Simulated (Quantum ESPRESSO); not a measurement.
# BN (P6_3/mmc): a volume series of phonon spectra, part 2 of 9

Wanted: mode Grüneisen parameters of BN and a free-energy fit over volumes.

Measurements to reproduce:
- volume expansion coefficient 39.6 1e-6/K near room temperature (given in “Anisotropic thermo-mechanical response of layered hexagonal boron nitride and black phosphorus: application as a simultaneous pressure and temperature sensor”, 2023, arxiv:2307.07533)

Quantum ESPRESSO 7.5; DFT PBEsol, scalar-relativistic, plane waves, GBRV ultrasoft pseudopotentials.

So far. Step 2 (A first coarse run): The start is under 0.66 GPa at this level and looks like an insulator or semiconductor on this mesh.

The database entry behind the starting cell differs from later determinations by our own check (about 0.3 % short, minor phase), so it need not match the best structure at ambient conditions.

**3. Relaxation**

The vibrations must be taken about the equilibrium of this functional, not about the starting cell, so the structure is relaxed.

Input file relax.in:

```
&control
   calculation = 'vc-relax'
   prefix = 'x'
   outdir = './tmp'
   pseudo_dir = './pseudo'
   tprnfor = .true.
   tstress = .true.
   forc_conv_thr = 2.0d-05
   etot_conv_thr = 1.0d-07
   nstep = 40
/
&system
   ibrav = 0
   nat = 4
   ntyp = 2
   ecutwfc = 34.0
   ecutrho = 204.0
   occupations = 'fixed'
   nbnd = 10
/
&electrons
   conv_thr = 1.0d-11
   mixing_beta = 0.7
   electron_maxstep = 100
/
&ions
/
&cell
   press_conv_thr = 0.1
/
ATOMIC_SPECIES
 B      10.8100  B.upf
 N      14.0070  N.upf
CELL_PARAMETERS angstrom
     2.498240000    0.000000000    0.000000000
    -1.249120000    2.163539305    0.000000000
     0.000000000    0.000000000    6.635700000
ATOMIC_POSITIONS crystal
 B      0.333333333   0.666666667   0.250000000
 B      0.666666667   0.333333333   0.750000000
 N      0.333333333   0.666666667   0.750000000
 N      0.666666667   0.333333333   0.250000000
K_POINTS automatic
 12 12 4 0 0 0
```

Launch:

```bash
> OMP_NUM_THREADS=1 mpirun -n 8 pw.x -nk 8 -in relax.in > relax.out
```

What it wrote:

```text
[banner, memory and clock lines left out]
Program PWSCF v.7.5

     Message from routine setup:
     using ibrav=0 with symmetry is DISCOURAGED, use correct ibrav instead

     G-vector sticks info

     bravais-lattice index     =            0
     lattice parameter (alat)  =       4.7210  a.u.
     unit-cell volume          =     242.0373 (a.u.)^3
     number of atoms/cell      =            4
     number of atomic types    =            2
     number of electrons       =        16.00
     number of Kohn-Sham states=           10
     kinetic-energy cutoff     =      34.0000  Ry
     charge density cutoff     =     204.0000  Ry
     scf convergence threshold =      1.0E-11
     mixing beta               =       0.7000
     number of iterations used =            8  plain     mixing
     energy convergence thresh.=      1.0E-07
     force convergence thresh. =      2.0E-05
     press convergence thresh. =      1.0E-01
     Exchange-correlation= SLA  PW   PSX  PSC
                           (   1   4  10   8   0   0   0)
     nstep                     =           40

     celldm(1)=   4.720989  celldm(2)=   0.000000  celldm(3)=   0.000000
     celldm(4)=   0.000000  celldm(5)=   0.000000  celldm(6)=   0.000000

     crystal axes: (cart. coord. in units of alat)
               a(1) = (   1.000000   0.000000   0.000000 )
               a(2) = (  -0.500000   0.866025   0.000000 )
               a(3) = (   0.000000   0.000000   2.656150 )

     reciprocal axes: (cart. coord. in units 2 pi/alat)
               b(1) = (  1.000000  0.577350 -0.000000 )
               b(2) = (  0.000000  1.154701  0.000000 )
               b(3) = (  0.000000 -0.000000  0.376485 )

     PseudoPot. # 1 for B  read from file:
     ./pseudo/B.upf
     Pseudo is Ultrasoft + core correction, Zval =  3.0
     Using radial grid of  781 points,  4 beta functions with:
                l(1) =   0
                l(2) =   0
                l(3) =   1
                l(4) =   1
     Q(r) pseudized with  8 coefficients,  rinner =    1.100   1.100   1.100

     PseudoPot. # 2 for N  read from file:
     ./pseudo/N.upf
     Pseudo is Ultrasoft + core correction, Zval =  5.0
     Using radial grid of  729 points,  4 beta functions with:
                l(1) =   0
                l(2) =   0
                l(3) =   1
                l(4) =   1
     Q(r) pseudized with  8 coefficients,  rinner =    0.900   0.900   0.900

     atomic species   valence    mass     pseudopotential
     B                 3.00    10.81000     B ( 1.00)
     N                 5.00    14.00700     N ( 1.00)

     24 Sym. Ops., with inversion, found (12 have fractional translation)

   Cartesian axes

     site n.     atom                  positions (alat units)
         1        B      tau(   1) = (  -0.0000000   0.5773503   0.6640375  )
         2        B      tau(   2) = (   0.5000000   0.2886751   1.9921124  )
         3        N      tau(   3) = (  -0.0000000   0.5773503   1.9921124  )
         4        N      tau(   4) = (   0.5000000   0.2886751   0.6640375  )

     number of k points=    57
                       cart. coord. in units 2pi/alat
        k(    1) = (   0.0000000   0.0000000   0.0000000), wk =   0.0034722
        k(    2) = (   0.0000000   0.0000000   0.0941212), wk =   0.0069444
        k(    3) = (   0.0000000   0.0000000  -0.1882424), wk =   0.0034722
        k(    4) = (   0.0000000   0.0962250   0.0000000), wk =   0.0208333
        k(    5) = (   0.0000000   0.0962250   0.0941212), wk =   0.0416667
        k(    6) = (   0.0000000   0.0962250  -0.1882424), wk =   0.0208333
        k(    7) = (   0.0000000   0.1924501   0.0000000), wk =   0.0208333
        k(    8) = (   0.0000000   0.1924501   0.0941212), wk =   0.0416667
        k(    9) = (   0.0000000   0.1924501  -0.1882424), wk =   0.0208333
        k(   10) = (   0.0000000   0.2886751   0.0000000), wk =   0.0208333
        k(   11) = (   0.0000000   0.2886751   0.0941212), wk =   0.0416667
        k(   12) = (   0.0000000   0.2886751  -0.1882424), wk =   0.0208333
        k(   13) = (   0.0000000   0.3849002   0.0000000), wk =   0.0208333
        k(   14) = (   0.0000000   0.3849002   0.0941212), wk =   0.0416667
        k(   15) = (   0.0000000   0.3849002  -0.1882424), wk =   0.0208333
        k(   16) = (   0.0000000   0.4811252   0.0000000), wk =   0.0208333
[...]
Dense  grid:    11937 G-vectors     FFT dimensions: (  24,  24,  60)

     Smooth grid:     6461 G-vectors     FFT dimensions: (  18,  18,  48)

     Initial potential from superposition of free atoms

     starting charge      15.9994, renormalised to      16.0000
     Starting wfcs are   16 randomized atomic wfcs

     per-process dynamical memory:    13.9 Mb

     Self-consistent Calculation

     iteration #  1     ecut=    34.00 Ry     beta= 0.70
     Davidson diagonalization with overlap
     ethr =  1.00E-02,  avg # of iterations =  2.2

     total energy              =     -53.03086749 Ry
     estimated scf accuracy    <       0.75485504 Ry

     iteration #  2     ecut=    34.00 Ry     beta= 0.70
     Davidson diagonalization with overlap
     ethr =  4.72E-03,  avg # of iterations =  2.0

     total energy              =     -53.22856273 Ry
     estimated scf accuracy    <       0.32217590 Ry

     iteration #  3     ecut=    34.00 Ry     beta= 0.70
     Davidson diagonalization with overlap
     ethr =  2.01E-03,  avg # of iterations =  2.0

     total energy              =     -53.28231006 Ry
     estimated scf accuracy    <       0.00310507 Ry

     iteration #  4     ecut=    34.00 Ry     beta= 0.70
     Davidson diagonalization with overlap
     ethr =  1.94E-05,  avg # of iterations =  3.6

     total energy              =     -53.28390874 Ry
     estimated scf accuracy    <       0.00145882 Ry

     iteration #  5     ecut=    34.00 Ry     beta= 0.70
     Davidson diagonalization with overlap
     ethr =  9.12E-06,  avg # of iterations =  2.1

     total energy              =     -53.28422908 Ry
     estimated scf accuracy    <       0.00005204 Ry

     iteration #  6     ecut=    34.00 Ry     beta= 0.70
     Davidson diagonalization with overlap
     ethr =  3.25E-07,  avg # of iterations =  2.0

     total energy              =     -53.28423045 Ry
     estimated scf accuracy    <       0.00000646 Ry

     iteration #  7     ecut=    34.00 Ry     beta= 0.70
     Davidson diagonalization with overlap
     ethr =  4.04E-08,  avg # of iterations =  2.0

     total energy              =     -53.28423194 Ry
     estimated scf accuracy    <       0.00000001 Ry

     iteration #  8     ecut=    34.00 Ry     beta= 0.70
[...]
k(   50) = (   0.2496399   0.4323891   0.0959386), wk =   0.0416667
        k(   51) = (   0.2496399   0.4323891  -0.1918773), wk =   0.0208333
        k(   52) = (   0.2496399   0.5284755  -0.0000000), wk =   0.0416667
        k(   53) = (   0.2496399   0.5284755   0.0959386), wk =   0.0833333
        k(   54) = (   0.2496399   0.5284755  -0.1918773), wk =   0.0416667
        k(   55) = (   0.3328533   0.5765187  -0.0000000), wk =   0.0069444
        k(   56) = (   0.3328533   0.5765187   0.0959386), wk =   0.0138889
        k(   57) = (   0.3328533   0.5765187  -0.1918773), wk =   0.0069444

     Dense  grid:    11755 G-vectors     FFT dimensions: (  24,  24,  60)

     Smooth grid:     6411 G-vectors     FFT dimensions: (  18,  18,  48)

     Initial potential from superposition of free atoms

     starting charge      15.9994, renormalised to      16.0000
     Starting wfcs are   16 randomized atomic wfcs

     per-process dynamical memory:    14.4 Mb

     Self-consistent Calculation

[...]
total energy              =     -53.28397299 Ry
[...]
iteration #  8     ecut=    34.00 Ry     beta= 0.70
     Davidson diagonalization with overlap
     ethr =  1.72E-10,  avg # of iterations =  3.0

     total energy              =     -53.28397300 Ry
     estimated scf accuracy    <       0.00000001 Ry

     iteration #  9     ecut=    34.00 Ry     beta= 0.70
     Davidson diagonalization with overlap
     ethr =  6.35E-11,  avg # of iterations =  1.4

     total energy              =     -53.28397300 Ry
     estimated scf accuracy    <          1.1E-09 Ry

     iteration # 10     ecut=    34.00 Ry     beta= 0.70
     Davidson diagonalization with overlap
     ethr =  6.75E-12,  avg # of iterations =  2.2

     total energy              =     -53.28397300 Ry
     estimated scf accuracy    <          1.1E-10 Ry

     iteration # 11     ecut=    34.00 Ry     beta= 0.70
     Davidson diagonalization with overlap
     ethr =  6.74E-13,  avg # of iterations =  1.1

     total energy              =     -53.28397300 Ry
     estimated scf accuracy    <          3.1E-11 Ry

     iteration # 12     ecut=    34.00 Ry     beta= 0.70
     Davidson diagonalization with overlap
     ethr =  1.91E-13,  avg # of iterations =  2.0

     total energy              =     -53.28397300 Ry
     estimated scf accuracy    <          1.1E-12 Ry

     iteration # 13     ecut=    34.00 Ry     beta= 0.70
     Davidson diagonalization with overlap
     ethr =  1.00E-13,  avg # of iterations =  1.0

     total energy              =     -53.28397300 Ry
     estimated scf accuracy    <          6.4E-13 Ry

     iteration # 14     ecut=    34.00 Ry     beta= 0.70
     Davidson diagonalization with overlap
     ethr =  1.00E-13,  avg # of iterations =  1.0

     total energy              =     -53.28397300 Ry
     estimated scf accuracy    <          3.0E-13 Ry

     iteration # 15     ecut=    34.00 Ry     beta= 0.70
     Davidson diagonalization with overlap
     ethr =  1.00E-13,  avg # of iterations =  1.0

     End of self-consistent calculation

[...]
k = 0.0000-0.0000 0.0959 (   803 PWs)   bands (ev):

[...]
k =-0.0000 0.0961 0.0959 (   816 PWs)   bands (ev):

[...]
k =-0.0000 0.1922-0.0000 (   805 PWs)   bands (ev):

[...]
k =-0.0000 0.1922 0.0959 (   810 PWs)   bands (ev):

[...]
k =-0.0000 0.1922-0.1919 (   816 PWs)   bands (ev):

[...]
k =-0.0000 0.2883-0.0000 (   798 PWs)   bands (ev):

[...]
k =-0.0000 0.2883 0.0959 (   805 PWs)   bands (ev):

[...]
k =-0.0000 0.2883-0.1919 (   796 PWs)   bands (ev):

[...]
k =-0.0000 0.3843-0.0000 (   800 PWs)   bands (ev):

[...]
k =-0.0000 0.3843 0.0959 (   790 PWs)   bands (ev):

[...]
k =-0.0000 0.3843-0.1919 (   792 PWs)   bands (ev):

[...]
k =-0.0000 0.4804-0.0000 (   792 PWs)   bands (ev):

[...]
k =-0.0000 0.4804 0.0959 (   789 PWs)   bands (ev):

[...]
k =-0.0000 0.4804-0.1919 (   790 PWs)   bands (ev):

[...]
k = 0.0000-0.5765 0.0000 (   796 PWs)   bands (ev):

[...]
k = 0.0000-0.5765 0.0959 (   798 PWs)   bands (ev):

[...]
k = 0.0000-0.5765-0.1919 (   788 PWs)   bands (ev):

[...]
k = 0.0832 0.5285 0.0959 (   789 PWs)   bands (ev):

[...]
k = 0.1664 0.2883 0.0959 (   802 PWs)   bands (ev):

[...]
k = 0.1664 0.3843 0.0959 (   797 PWs)   bands (ev):

[...]
k = 0.1664 0.4804 0.0959 (   797 PWs)   bands (ev):

[...]
k = 0.1664 0.5765-0.0000 (   800 PWs)   bands (ev):

[...]
k = 0.1664 0.5765 0.0959 (   793 PWs)   bands (ev):

[...]
k = 0.1664 0.5765-0.1919 (   778 PWs)   bands (ev):

[...]
k = 0.2496 0.4324-0.0000 (   796 PWs)   bands (ev):

[...]
k = 0.2496 0.4324 0.0959 (   793 PWs)   bands (ev):

    -9.8005  -9.6793  -2.7389  -2.7100  -0.9988  -0.9588   3.2070   4.2557
    10.3783  10.8791

          k = 0.2496 0.4324-0.1919 (   796 PWs)   bands (ev):

    -9.7405  -9.7405  -2.7266  -2.7266  -0.9826  -0.9826   3.7256   3.7256
    10.5400  10.5400

          k = 0.2496 0.5285-0.0000 (   794 PWs)   bands (ev):

    -9.2582  -9.1778  -3.3172  -3.2026  -1.6161  -1.5466   4.0632   4.8977
     9.6302  10.2389

          k = 0.2496 0.5285 0.0959 (   794 PWs)   bands (ev):

    -9.2463  -9.1894  -3.3022  -3.2213  -1.6097  -1.5606   4.2129   4.8135
     9.5894  10.0356

          k = 0.2496 0.5285-0.1919 (   790 PWs)   bands (ev):

    -9.2177  -9.2177  -3.2635  -3.2635  -1.5889  -1.5889   4.5456   4.5456
     9.6958   9.6958

          k = 0.3329 0.5765-0.0000 (   792 PWs)   bands (ev):

    -9.0182  -9.0182  -3.1741  -2.9797  -2.2407  -2.2407   4.7701   4.7701
     9.7451   9.7451

          k = 0.3329 0.5765 0.0959 (   798 PWs)   bands (ev):

    -9.0179  -9.0179  -3.1465  -3.0091  -2.2457  -2.2457   4.8226   4.8226
     9.6079   9.6079

          k = 0.3329 0.5765-0.1919 (   792 PWs)   bands (ev):

    -9.0177  -9.0177  -3.0781  -3.0781  -2.2505  -2.2505   4.8776   4.8776
     9.4727   9.4727

     highest occupied, lowest unoccupied level (ev):     4.8977    9.0349

!    total energy              =     -53.28397300 Ry
     estimated scf accuracy    <          4.3E-14 Ry

     The total energy is the sum of the following terms:
     one-electron contribution =     -14.65286940 Ry
     hartree contribution      =      15.71786869 Ry
     xc contribution           =     -16.77348811 Ry
     ewald contribution        =     -37.57548418 Ry

     convergence has been achieved in  15 iterations

     Forces acting on atoms (cartesian axes, Ry/au):

     atom    1 type  1   force =     0.00000000   -0.00000000   -0.00000000
     atom    2 type  1   force =     0.00000000    0.00000000   -0.00000000
     atom    3 type  2   force =     0.00000000   -0.00000000    0.00000000
     atom    4 type  2   force =     0.00000000    0.00000000   -0.00000000

     Total force =     0.000000     Total SCF correction =     0.000000

     Computing stress (Cartesian axis) and pressure

          total   stress  (Ry/bohr**3)                   (kbar)     P=       -2.39
  -0.00000716  -0.00000000  -0.00000000           -1.05       -0.00       -0.00
  -0.00000000  -0.00000716   0.00000000           -0.00       -1.05        0.00
  -0.00000000   0.00000000  -0.00003441           -0.00        0.00       -5.06

     XML data file, charge density, pseudopotentials, collected wavefunctions
```

Wall time 11 s (8 MPI ranks of Arm Neoverse V2, shared host).

The steps of the relaxation:

```
step  energy less that of the first step (eV)  largest force (eV/Å)  volume (Å³)
   1                                   0.0000                0.0000        35.87
   2                                  -0.0004                0.0000        35.98
   3                                  -0.0010                0.0000        35.87
   4                                  -0.0017                0.0000        35.68
   5                                  -0.0022                0.0000        35.45
   6                                  -0.0025                0.0000        35.28
   7                                  -0.0025                0.0000        35.28
   8                                  -0.0025                0.0000        35.29
   9                                  -0.0025                0.0000        35.29
  10                                   0.0035                0.0000        35.29
```

```
conventional cell, symmetrised  before  after  change
                         a (Å)   2.498  2.502  +0.1 %
                         b (Å)   2.498  2.502  +0.1 %
                         c (Å)   6.636  6.510  -1.9 %
              volume (Å³/atom)    8.97   8.82  -1.6 %
```

The relaxed structure:

```cif
data_structure
_symmetry_space_group_name_H-M 'P 1'
_symmetry_Int_Tables_number 1
_cell_length_a 2.5018
_cell_length_b 2.5018
_cell_length_c 6.5100
_cell_angle_alpha 90.000
_cell_angle_beta 90.000
_cell_angle_gamma 120.000
_cell_volume 35.29
loop_
_atom_site_label
_atom_site_type_symbol
_atom_site_fract_x
_atom_site_fract_y
_atom_site_fract_z
_atom_site_occupancy
B1 B 0.33333 0.66667 0.25000 1
B2 B 0.66667 0.33333 0.75000 1
N3 N 0.33333 0.66667 0.75000 1
N4 N 0.66667 0.33333 0.25000 1
```

Numbers from this step:

| Property | Result |
| --- | --- |
| volume per atom | 8.822 Å³ |
| pressure | -0.2387 GPa |
| gap on the k-mesh | 4.137 eV |

After the last step pw.x solved the final cell once more on a basis chosen for it, which moves the energy without moving the atoms.

[end of part 2 of 9]

[Logs are printed without paths, hosts, clocks, repeated set-up lines and the standing remarks that a program may print on its own settings, such as how far it seeks lower states.]

[Hosts, paths, dates, database ids (printed as entryN), source tags and the programs' standing remarks are cut or masked in the printed files.]

[A step with changed settings may run another functional than the one named; its input shows which.]

[Pressures of single members of a volume series are the stress at the run's cutoff; with an incomplete basis they can lie off −dE/dV of the same runs, and they are not shown converged.]
